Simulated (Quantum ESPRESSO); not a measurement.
**CrB2: energy against a fixed spin moment**

Aim: the energy of CrB2 as a function of the total spin moment of its primitive cell.

Method: revPBE; plane waves with GBRV 1.5 PBEsol potentials, no spin-orbit coupling, in Quantum ESPRESSO 7.5.

## (1) Starting point

The structure is hexagonal, space group P6/mmm (No. 191). Conventional cell: a = 2.970 Å, b = 2.970 Å, c = 3.070 Å, α = 90.00°, β = 90.00°, γ = 120.00°. Nearest to Cr lie 12 B at 2.30 Å. Nearest to B lie 3 B at 1.71 Å and 6 Cr at 2.30 Å. Farther neighbours are not listed.

The cell comes from the Crystallography Open Database.

## (2) The free run

pw.in reads:

```
&CONTROL
  calculation = 'scf'
  prefix = 'pwscf'
  outdir = './tmp'
  pseudo_dir = './pseudo'
  disk_io = 'nowf'
/
&SYSTEM
  ibrav = 0
  celldm(1) = 8
  nat = 3
  ntyp = 2
  ecutwfc = 40
  ecutrho = 280
  nbnd = 18
  input_dft = 'revpbe'
  occupations = 'smearing'
  smearing = 'fd'
  degauss = 0.00999582
  nspin = 2
  starting_magnetization(1) = 0.1786
  starting_magnetization(2) = 0
/
&ELECTRONS
  conv_thr = 6d-09
  electron_maxstep = 150
  mixing_beta = 0.3
  diagonalization = 'cg'
/
ATOMIC_SPECIES
Cr     51.9961 cr_pbesol_v1.5.uspp.F.UPF
B      10.8100 b_pbesol_v1.4.uspp.F.UPF
CELL_PARAMETERS alat
   0.7015608237673    0.0000000000000    0.0000000000000
  -0.3507804118837    0.6075694956730    0.0000000000000
   0.0000000000000    0.0000000000000    0.7251824003251
ATOMIC_POSITIONS crystal
Cr      0.0000000000    0.0000000000    0.0000000000
B       0.3333333333    0.6666666667    0.5000000000
B       0.6666666667    0.3333333333    0.5000000000
K_POINTS automatic
10 10 10 0 0 0
```

The run is started by

```sh
$ OMP_NUM_THREADS=1 mpirun -n 2 pw.x -nk 2 -in pw.in > pw.out
```

The program printed:

```text
Program PWSCF v.7.5 starts

     IMPORTANT: XC functional enforced from input :
     Exchange-correlation= REVPBE
                           (   1   4   4   4   0   0   0)
     Any further DFT definition will be discarded
     Please, verify this is what you really want

     Message from routine setup:
     using ibrav=0 with symmetry is DISCOURAGED, use correct ibrav instead

     K-points division:     npool     =       2
     Subspace diagonalization in iterative solution of the eigenvalue problem:

     G-vector sticks info
     --------------------
     sticks:   dense  smooth     PW     G-vecs:    dense   smooth      PW
     Sum         595     349    109                12505     5399    1009

     Using Slab Decomposition

     bravais-lattice index     =            0
     lattice parameter (alat)  =       8.0000  a.u.
     unit-cell volume          =     158.2627 (a.u.)^3
     number of atoms/cell      =            3
     number of atomic types    =            2
     number of electrons       =        20.00
     number of Kohn-Sham states=           18
     kinetic-energy cutoff     =      40.0000  Ry
     charge density cutoff     =     280.0000  Ry
     scf convergence threshold =      6.0E-09
     mixing beta               =       0.3000
     number of iterations used =            8  plain     mixing
     Exchange-correlation= REVPBE
                           (   1   4   4   4   0   0   0)

     celldm(1)=   8.000000  celldm(2)=   0.000000  celldm(3)=   0.000000
     celldm(4)=   0.000000  celldm(5)=   0.000000  celldm(6)=   0.000000

     crystal axes: (cart. coord. in units of alat)
               a(1) = (   0.701561   0.000000   0.000000 )
               a(2) = (  -0.350780   0.607569   0.000000 )
               a(3) = (   0.000000   0.000000   0.725182 )

     reciprocal axes: (cart. coord. in units 2 pi/alat)
               b(1) = (  1.425393  0.822951 -0.000000 )
               b(2) = (  0.000000  1.645902  0.000000 )
               b(3) = (  0.000000 -0.000000  1.378963 )

     PseudoPot. # 1 for Cr read from file:
     cr_pbesol_v1.5.uspp.F.UPF
     Pseudo is Ultrasoft + core correction, Zval = 14.0
     Generated by new atomic code, or converted to UPF format
     Using radial grid of  857 points,  6 beta functions with:
                l(1) =   0
                l(2) =   0
                l(3) =   1
                l(4) =   1
                l(5) =   2
                l(6) =   2
     Q(r) pseudized with  8 coefficients,  rinner =    0.950   0.950   0.950
                                                       0.950   0.950

     PseudoPot. # 2 for B  read from file:
     b_pbesol_v1.4.uspp.F.UPF
     Pseudo is Ultrasoft + core correction, Zval =  3.0
     Generated by new atomic code, or converted to UPF format
     Using radial grid of  781 points,  4 beta functions with:
                l(1) =   0
                l(2) =   0
                l(3) =   1
                l(4) =   1
     Q(r) pseudized with  8 coefficients,  rinner =    1.100   1.100   1.100

     atomic species   valence    mass     pseudopotential
     Cr               14.00    51.99610     Cr( 1.00)
     B                 3.00    10.81000     B ( 1.00)

     Starting magnetic structure
     atomic species   magnetization
     Cr              0.179
     B               0.000

     24 Sym. Ops., with inversion, found

   Cartesian axes

     site n.     atom                  positions (alat units)
         1        Cr     tau(   1) = (   0.0000000   0.0000000   0.0000000  )
         2        B      tau(   2) = (  -0.0000000   0.4050463   0.3625912  )
         3        B      tau(   3) = (   0.3507804   0.2025232   0.3625912  )

     number of k points=    84  Fermi-Dirac smearing, width (Ry)=  0.0100
                       cart. coord. in units 2pi/alat
        k(    1) = (   0.0000000   0.0000000   0.0000000), wk =   0.0010000
        k(    2) = (   0.0000000   0.0000000   0.1378963), wk =   0.0020000
        k(    3) = (   0.0000000   0.0000000   0.2757927), wk =   0.0020000
        k(    4) = (   0.0000000   0.0000000   0.4136890), wk =   0.0020000
        k(    5) = (   0.0000000   0.0000000   0.5515854), wk =   0.0020000
        [... 79 further k-points ...]

     Dense  grid:    12505 G-vectors     FFT dimensions: (  30,  30,  32)

     Smooth grid:     5399 G-vectors     FFT dimensions: (  24,  24,  24)

     Check: negative core charge=   -0.000006
     Generating pointlists ...
     new r_m :   0.2242 (alat units)  1.7940 (a.u.) for type    1
     new r_m :   0.1671 (alat units)  1.3367 (a.u.) for type    2

     Initial potential from superposition of free atoms

     starting charge      18.9994, renormalised to      20.0000

     negative rho (up, down):  9.754E-04 6.746E-04
     Starting wfcs are   18 randomized atomic wfcs

     Self-consistent Calculation

     iteration #  1     ecut=    40.00 Ry     beta= 0.30
     CG style diagonalization
     ethr =  1.00E-02,  avg # of iterations =  3.1

     negative rho (up, down):  1.121E-03 1.048E-03

     total energy              =    -187.33530287 Ry
     estimated scf accuracy    <       3.93499992 Ry

     total magnetization       =     0.70 Bohr mag/cell
     absolute magnetization    =     0.86 Bohr mag/cell

     iteration #  2     ecut=    40.00 Ry     beta= 0.30
     CG style diagonalization
     ethr =  1.00E-02,  avg # of iterations =  3.5

     negative rho (up, down):  7.447E-04 1.007E-03

     total energy              =    -188.19965696 Ry
     estimated scf accuracy    <       2.04635628 Ry

     total magnetization       =     1.55 Bohr mag/cell
     absolute magnetization    =     1.94 Bohr mag/cell

     iteration #  3     ecut=    40.00 Ry     beta= 0.30
     CG style diagonalization
     ethr =  1.00E-02,  avg # of iterations =  3.0

     negative rho (up, down):  5.470E-04 1.176E-03

     total energy              =    -188.50333980 Ry
     estimated scf accuracy    <       0.04025596 Ry

     total magnetization       =     1.56 Bohr mag/cell
     absolute magnetization    =     1.68 Bohr mag/cell

     [... further iterations left out ...]

     iteration # 12     ecut=    40.00 Ry     beta= 0.30
     CG style diagonalization
     ethr =  1.28E-08,  avg # of iterations =  3.3

     negative rho (up, down):  1.635E-04 1.384E-03

     total energy              =    -188.51906725 Ry
     estimated scf accuracy    <       0.00000098 Ry

     total magnetization       =     1.33 Bohr mag/cell
     absolute magnetization    =     1.44 Bohr mag/cell

     iteration # 13     ecut=    40.00 Ry     beta= 0.30
     CG style diagonalization
     ethr =  4.92E-09,  avg # of iterations =  3.1

     negative rho (up, down):  1.631E-04 1.384E-03

     total energy              =    -188.51906817 Ry
     estimated scf accuracy    <       0.00000003 Ry

     total magnetization       =     1.32 Bohr mag/cell
     absolute magnetization    =     1.43 Bohr mag/cell

     iteration # 14     ecut=    40.00 Ry     beta= 0.30
     CG style diagonalization
     ethr =  1.57E-10,  avg # of iterations =  3.8

     negative rho (up, down):  1.637E-04 1.384E-03

     total energy              =    -188.51906823 Ry
     estimated scf accuracy    <       0.00000001 Ry

     total magnetization       =     1.32 Bohr mag/cell
     absolute magnetization    =     1.44 Bohr mag/cell

     iteration # 15     ecut=    40.00 Ry     beta= 0.30
     CG style diagonalization
     ethr =  5.71E-11,  avg # of iterations =  3.5

     negative rho (up, down):  1.637E-04 1.384E-03

     Magnetic moment per site  (integrated on atomic sphere of radius R)
     atom   1 (R=0.224)  charge= 11.8149  magn=  1.2639
     atom   2 (R=0.167)  charge=  1.3326  magn= -0.0157
     atom   3 (R=0.167)  charge=  1.3326  magn= -0.0157

     End of self-consistent calculation

     Number of k-points >= 100: set verbosity='high' to print the bands.

     the Fermi energy is    16.5047 ev

!    total energy              =    -188.51906825 Ry
     estimated scf accuracy    <          3.3E-09 Ry
     smearing contrib. (-TS)   =      -0.00897541 Ry
     internal energy E=F+TS    =    -188.51009284 Ry

     The total energy is F=E-TS. E is the sum of the following terms:
     one-electron contribution =     -69.55016320 Ry
     hartree contribution      =      46.11241851 Ry
     xc contribution           =     -28.70636417 Ry
     ewald contribution        =    -136.36598398 Ry

     total magnetization       =     1.32 Bohr mag/cell
     absolute magnetization    =     1.44 Bohr mag/cell

     convergence has been achieved in  15 iterations

=------------------------------------------------------------------------------=
   JOB DONE.
=------------------------------------------------------------------------------=
```

It took 21 s on 2 MPI ranks of Intel Xeon Platinum 8375C at 2.90GHz (Ice Lake), shared host; peak memory 0.19 GiB.

Spin moment in the atom's sphere by atom:

| atom | spin moment in the atom's sphere (μB) |
| --- | --- |
| Cr1 | 1.26 |
| B2 | -0.02 |
| B3 | -0.02 |

Numbers from this step:

| Item | Value |
| --- | --- |
| smearing term TS | 0.1221 eV |
| magnetization | 1.324 μB |
| absolute magnetization | 1.435 μB |
| final state | ferromagnetic |

## (3) Moment fixed at 0 μB

The two spin channels are filled to separate Fermi energies, so that the total moment meets the target. Half of the up one less the down one is the slope dE/dM.

Changes to pw.in since step 2:

```diff
@@ -20,4 +20,5 @@
   nspin = 2
-  starting_magnetization(1) = 0.1786
+  starting_magnetization(1) = 0.0089
   starting_magnetization(2) = 0
+  tot_magnetization = 0
 /
```

The program printed:

```text
     [... lines left out ...]
Program PWSCF v.7.5 starts
     [... lines left out ...]
     number of atoms/cell      =            3
     [... lines left out ...]
     number of electrons       =        20.00 (up:  10.00, down:  10.00)
     number of Kohn-Sham states=           18
     kinetic-energy cutoff     =      40.0000  Ry
     charge density cutoff     =     280.0000  Ry
     scf convergence threshold =      6.0E-09
     [... lines left out ...]
     24 Sym. Ops., with inversion, found
     [... lines left out ...]
     number of k points=    84  Fermi-Dirac smearing, width (Ry)=  0.0100
     [... lines left out ...]
     iteration # 15     ecut=    40.00 Ry     beta= 0.30
     [... lines left out ...]
     Magnetic moment per site  (integrated on atomic sphere of radius R)
     atom   1 (R=0.224)  charge= 11.8080  magn=  0.0000
     atom   2 (R=0.167)  charge=  1.3294  magn= -0.0000
     atom   3 (R=0.167)  charge=  1.3294  magn= -0.0000
     [... lines left out ...]
     the spin up/dw Fermi energies are    16.6562   16.6560 ev
!    total energy              =    -188.51376463 Ry
     estimated scf accuracy    <          3.4E-09 Ry
     smearing contrib. (-TS)   =      -0.01168465 Ry
     [... lines left out ...]
     total magnetization       =     0.00 Bohr mag/cell
     absolute magnetization    =     0.00 Bohr mag/cell
     convergence has been achieved in  15 iterations
```

Wall time 20 s (2 MPI ranks); peak memory 0.19 GiB; 39 s of CPU time.

Numbers from this step:

| Property | Result |
| --- | --- |
| magnetization | 0 μB |
| absolute magnetization | 0 μB |
| half the difference of the two Fermi energies | 0.1 meV |
| largest moment | 0 μB |

## (4) Moment fixed at 0.24 μB

Changes to pw.in since step 3:

```diff
@@ -20,5 +20,5 @@
   nspin = 2
-  starting_magnetization(1) = 0.0089
+  starting_magnetization(1) = 0.0171
   starting_magnetization(2) = 0
-  tot_magnetization = 0
+  tot_magnetization = 0.24
 /
```

The program printed:

```text
     [... lines left out ...]
Program PWSCF v.7.5 starts
     [... lines left out ...]
     number of atoms/cell      =            3
     [... lines left out ...]
     number of electrons       =        20.00 (up:  10.12, down:   9.88)
     number of Kohn-Sham states=           18
     kinetic-energy cutoff     =      40.0000  Ry
     charge density cutoff     =     280.0000  Ry
     scf convergence threshold =      6.0E-09
     [... lines left out ...]
     24 Sym. Ops., with inversion, found
     [... lines left out ...]
     number of k points=    84  Fermi-Dirac smearing, width (Ry)=  0.0100
     [... lines left out ...]
     iteration # 16     ecut=    40.00 Ry     beta= 0.30
     [... lines left out ...]
     Magnetic moment per site  (integrated on atomic sphere of radius R)
     atom   1 (R=0.224)  charge= 11.8088  magn=  0.2278
     atom   2 (R=0.167)  charge=  1.3294  magn= -0.0016
     atom   3 (R=0.167)  charge=  1.3294  magn= -0.0016
     [... lines left out ...]
     the spin up/dw Fermi energies are    16.5799   16.7152 ev
!    total energy              =    -188.51443360 Ry
     estimated scf accuracy    <          5.1E-10 Ry
     smearing contrib. (-TS)   =      -0.01107044 Ry
     [... lines left out ...]
     total magnetization       =     0.24 Bohr mag/cell
     absolute magnetization    =     0.26 Bohr mag/cell
     convergence has been achieved in  16 iterations
```

The job ended after 21 s (2 MPI ranks; peak memory 0.19 GiB; 42 s of CPU time).

Spin moment in the atom's sphere by atom:

| atom | spin moment in the atom's sphere (μB) |
| --- | --- |
| Cr1 | 0.228 |
| B2 | -0.002 |
| B3 | -0.002 |

This step gave:

```yaml
magnetization: 0.24 μB
absolute_magnetization: 0.256 μB
half_the_difference_of_the_two_fermi_energies: -67.7 meV
```

## (5) Moment fixed at 0.481 μB

Changes to pw.in since step 4:

```diff
@@ -20,5 +20,5 @@
   nspin = 2
-  starting_magnetization(1) = 0.0171
+  starting_magnetization(1) = 0.0344
   starting_magnetization(2) = 0
-  tot_magnetization = 0.24
+  tot_magnetization = 0.481
 /
```

The program printed:

```text
     [... lines left out ...]
Program PWSCF v.7.5 starts
     [... lines left out ...]
     number of atoms/cell      =            3
     [... lines left out ...]
     number of electrons       =        20.00 (up:  10.24, down:   9.76)
     number of Kohn-Sham states=           18
     kinetic-energy cutoff     =      40.0000  Ry
     charge density cutoff     =     280.0000  Ry
     scf convergence threshold =      6.0E-09
     [... lines left out ...]
     24 Sym. Ops., with inversion, found
     [... lines left out ...]
     number of k points=    84  Fermi-Dirac smearing, width (Ry)=  0.0100
     [... lines left out ...]
     iteration # 16     ecut=    40.00 Ry     beta= 0.30
     [... lines left out ...]
     Magnetic moment per site  (integrated on atomic sphere of radius R)
     atom   1 (R=0.224)  charge= 11.8104  magn=  0.4568
     atom   2 (R=0.167)  charge=  1.3295  magn= -0.0036
     atom   3 (R=0.167)  charge=  1.3295  magn= -0.0036
     [... lines left out ...]
     the spin up/dw Fermi energies are    16.5397   16.7091 ev
!    total energy              =    -188.51584596 Ry
     estimated scf accuracy    <          5.0E-10 Ry
     smearing contrib. (-TS)   =      -0.01019708 Ry
     [... lines left out ...]
     total magnetization       =     0.48 Bohr mag/cell
     absolute magnetization    =     0.51 Bohr mag/cell
     convergence has been achieved in  16 iterations
```

It took 22 s on 2 MPI ranks; peak memory 0.19 GiB; 43 s of CPU time.

Read from the output:

* magnetization: 0.481 μB
* absolute magnetization: 0.512 μB
* half the difference of the two Fermi energies: -84.7 meV
* largest moment: 0.4568 μB

## (6) All moments

The runs not shown differ in the target, the start and the number of states alone. The point at 1.32 μB is the free run, entered with slope zero.

The energy over the lowest by total spin moment:

| total spin moment (μB a cell) | energy over the lowest (meV a cell) |
| --- | --- |
| 0.000 | 72.2 |
| 0.240 | 63.1 |
| 0.481 | 43.8 |
| 0.721 | 24.8 |
| 0.962 | 10.0 |
| 1.202 | 1.29 |
| 1.324 | 0 |
| 1.443 | 1.36 |
| 1.683 | 14.1 |
| 1.924 | 49.9 |

The dE/dM by total spin moment:

| total spin moment (μB a cell) | dE/dM (meV/μB) |
| --- | --- |
| 0.000 | 0.0801 |
| 0.240 | -67.7 |
| 0.481 | -84.7 |
| 0.721 | -71.6 |
| 0.962 | -50.1 |
| 1.202 | -20.6 |
| 1.324 | 0 |
| 1.443 | 23.5 |
| 1.683 | 88.9 |
| 1.924 | 226 |

Largest site moment against total spin moment:

| total spin moment (μB a cell) | largest site moment (μB) |
| --- | --- |
| 0.000 | 2.1e-5 |
| 0.240 | 0.228 |
| 0.481 | 0.457 |
| 0.721 | 0.686 |
| 0.962 | 0.918 |
| 1.202 | 1.15 |
| 1.324 | 1.26 |
| 1.443 | 1.38 |
| 1.683 | 1.60 |
| 1.924 | 1.81 |

## (7) Summary of results

* moment of the free run: 1.32 μB a cell
* energy at zero total moment: 72.2 meV a cell over the lowest
* ΔE/ΔM² from the lowest point to 1.68 and to 0.96 μB: 109 and 77 meV/μB²

**Reading.** At zero total moment the site moments vanish, so the 72 meV a cell is the energy of forming them. The points show one minimum alone. The cell holds one seeded atom, so opposed orders, which may lie lower, cannot form in it. The pseudopotentials were made with another functional, an inconsistency that can move energies. Energies are free energies at an electronic temperature of 1580 K, which lowers moments and differences where the moments are itinerant.

[Logs and program files are shortened in this print: banners, set-up blocks, solver, clock and traceback lines can be left out without a mark of their own.]

[Logs are printed without paths, hosts, clocks, repeated set-up lines and the standing remarks that a program may print on its own settings, such as how far it seeks lower states.]

[Hosts, paths, dates, database ids (printed as entryN), source tags and the programs' standing remarks are cut or masked in the printed files.]

[Where a cell is said to come from a database of computed structures, the database is the Materials Project.]
